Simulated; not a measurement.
# Migration in Al2ZnS4 (Fd-3m): H turning about S, charge +1, part 2 of 3

Aim: the barrier of one jump in Al2ZnS4 (Fd-3m) at charge +1: H turning about S. The model is a cell of 56 host atoms with 1 H put in; H is the atom that moves.

Plane-wave PAW DFT, PBEsol; nudged elastic band between two relaxed defect structures at fixed charge in a uniform background.

So far: Starting point; Relaxation of the start point, charge +1.

### Step 3. Relaxation of the end point, charge +1

Level of this step: plane-wave PAW DFT, PBEsol; relaxation of all atoms of a defect supercell at fixed charge in a uniform background.

The end point is relaxed in the same cell and settings, so that the two energies compare. Atoms more than 3.2 Å from the middle of the hop start where the first relaxation left them, the nearer ones on or close to their ideal places, with small random displacements.

Input file qp1_c56k1s.end/input.yaml:

```yaml
crystal:
  lattice:
    - [9.9740448, 0.0, 0.0]
    - [0.0, 9.9740448, 0.0]
    - [0.0, 0.0, 9.9740448]
  atoms:
    - { symbol: Al, position: [0.375, 0.375, 0.625] }
    - { symbol: Al, position: [0.374765, 0.87518888, 0.12455803] }
[... 3 atom lines left out ...]
    - { symbol: Al, position: [0.375, 0.625, 0.375] }
[... 5 atom lines left out ...]
    - { symbol: Al, position: [0.625, 0.625, 0.625] }
[... 2 atom lines left out ...]
    - { symbol: Al, position: [0.625, 0.375, 0.375] }
[... 2 atom lines left out ...]
    - { symbol: Zn, position: [0.23372917, 0.76140728, 0.76220896] }
[... 7 atom lines left out ...]
    - { symbol: S, position: [0.38406687, 0.61593313, 0.61593313] }
[... 6 atom lines left out ...]
    - { symbol: S, position: [0.38406687, 0.38406687, 0.38406687] }
[... 10 atom lines left out ...]
    - { symbol: S, position: [0.63307882, 0.85964803, 0.63291447] }
[... 3 atom lines left out ...]
    - { symbol: S, position: [0.63463031, 0.63227068, 0.86004654] }
[... 2 atom lines left out ...]
    - { symbol: S, position: [0.61593313, 0.38406687, 0.61593313] }
[... 4 atom lines left out ...]
    - { symbol: S, position: [0.61593313, 0.61593313, 0.38406687] }
    - { symbol: H, position: [0.480459, 0.519541, 0.615625] }
total_charge: 1
basis:
  ecutwfc: 420
  xc_grid: 2
hamiltonian:
  xc: pbesol
kpoints:
  mp_grid: { grid: [1, 1, 1], shift: [0.25, 0.25, 0.25] }
scf:
  occupations: { method: fixed }
  max_iter: 100
output:
  forces: true
relax:
  f_tol: 0.02
  max_steps: 70
  random_displacement: { amplitude: 0.01, seed: 5378 }
```

Command:

```bash
$ dft run input.yaml --threads 8 --pin off --max-ram 14131MiB --backend cpu --events-out ev --progress --plain --runs-dir out
```

Numbers of over 12 decimals in the logs are rounded to 6 here.

The log of the run:

```text
[...]
Crystal: 57 atoms, lattice volume = 992.234 Å³
Basis set: ecut = 420 eV, 19381 PW (Γ), exchange–correlation on 144×144×144 points (8 copies of the dense FFT grid, shifted against one another)
Bands: 225, of which v1, the nominal top of the filled ones, is band 168 counted from 1 (167 counted from 0)
Symmetry: 1 space group operations
k-points: 1
[...]
SCF iter   1: F=—  HF=-63037.281814 eV  |F-HF|=—  |Δ(HF+E_count)|=         —  Δρ=7.39e-3  dr2=8.99e-1  ethr=1.77e-3  ⟨swp⟩=5.0  Hψ=741  notcnv=0  defer=54
[...]
SCF iter   8: F=-63037.019157 eV  HF=-63037.019158 eV  |F-HF|=8.78e-7  |Δ(HF+E_count)|=   6.66e-6  Δρ=1.59e-5  dr2=2.28e-6  ethr=2.98e-9  ⟨swp⟩=2.0  Hψ=696  notcnv=0
SCF 1 converged in 8 iterations: F = -63037.019157 eV  dr2 = 2.28e-6
[...]
atom  57  H      0.00437349    -0.00463291     0.00401921
  max |Σ_I F_I| component: 8.35e-5 eV/Å
--- Relaxed structure (14 steps of the walk, 14 accepted, 0 SCFs on fresh bases) ---
  F+E_penalty+E_count = -63038.65557687 eV   max|allowed force component| = 1.083e-2 eV/Å
  atoms:
    - { symbol: Al, position: [0.372739, 0.365911, 0.623545] }
    - { symbol: Al, position: [0.375232, 0.873927, 0.122935] }
[...]
- { symbol: Al, position: [0.379946, 0.623959, 0.364089] }
[...]
- { symbol: Al, position: [0.660558, 0.619517, 0.613939] }
[...]
- { symbol: Al, position: [0.624507, 0.370488, 0.371894] }
[...]
- { symbol: S, position: [0.356808, 0.612939, 0.619708] }
    [... 6 atoms left out ...]
    - { symbol: S, position: [0.384407, 0.384730, 0.384302] }
    [... 10 atoms left out ...]
    - { symbol: S, position: [0.634758, 0.858042, 0.630881] }
    [... 6 atoms left out ...]
    - { symbol: S, position: [0.614387, 0.386901, 0.613856] }
    [... 4 atoms left out ...]
    - { symbol: S, position: [0.617839, 0.613818, 0.382603] }
    - { symbol: H, position: [0.463972, 0.635700, 0.706447] }
[key lines of the parts left out:]
SCF converged after 6 iterations
Free energy (F): -63038.655577 eV
Fermi energy:    6.154183 eV
```

Elapsed: 56 s, on 8 threads of AMD EPYC 7R43, shared host; peak memory 1.5 GiB; 6.6 min of CPU time.

Step by step:

| step | energy less that of the first step (eV) | largest force component (eV/Å) |
| --- | --- | --- |
| 1 | 0.0000 | 2.8419 |
| 2 | -0.8180 | 1.1692 |
| 3 | -1.0672 | 0.3041 |
| 4 | -1.1459 | 0.6375 |
| 5 | -1.2403 | 0.7208 |
| 6 | -1.3340 | 0.4536 |
| 7 | -1.4104 | 0.3705 |
| 8 | -1.4877 | 0.3974 |
| 9 | -1.5662 | 0.3546 |
| 10 | -1.6127 | 0.1324 |
| 11 | -1.6214 | 0.1528 |
| 12 | -1.6328 | 0.0566 |
| 13 | -1.6353 | 0.0375 |
| 14 | -1.6364 | 0.0108 |

The atoms that moved most (Å, from the sites as typed, ahead of the random displacement):

| atom | dx | dy | dz | length |
| --- | --- | --- | --- | --- |
| H57 | -0.165 | 1.158 | 0.907 | 1.480 |
| Al12 | 0.354 | -0.055 | -0.109 | 0.375 |
| S26 | -0.273 | -0.031 | 0.039 | 0.277 |
| Al6 | 0.049 | -0.011 | -0.108 | 0.119 |
| Al1 | -0.023 | -0.091 | -0.013 | 0.095 |
| S41 | -0.053 | -0.066 | -0.007 | 0.085 |
| S46 | 0.055 | -0.026 | 0.032 | 0.069 |
| Al15 | -0.006 | -0.046 | -0.030 | 0.055 |

Neighbours of H57 at the end:

| atom | distance (Å) |
| --- | --- |
| S26 | 1.394 |
| Al12 | 2.173 |
| S48 | 2.268 |
| Zn18 | 2.666 |
| S44 | 2.896 |
| Al1 | 2.958 |
| S51 | 3.043 |
| S34 | 3.126 |

Numbers from this step:

```
free energy                                                                                       : -63038.6556 eV
r.m.s. move of the farther half of the atoms                                                      : 0.01985 Å
largest move from the ideal geometry of this structure, a common shift of the far atoms taken out : 1.507 Å
```

The relaxation gained 1.636 eV and ended with a largest force component of 0.011 eV/Å. The end lies within 1 meV of the start.

(Continued in part 3 of 3.)

[Logs are printed without paths, hosts, clocks, repeated set-up lines and the standing remarks that a program may print on its own settings, such as how far it seeks lower states.]

[Hosts, paths, dates, database ids (printed as entryN), source tags and the programs' standing remarks are cut or masked in the printed files.]
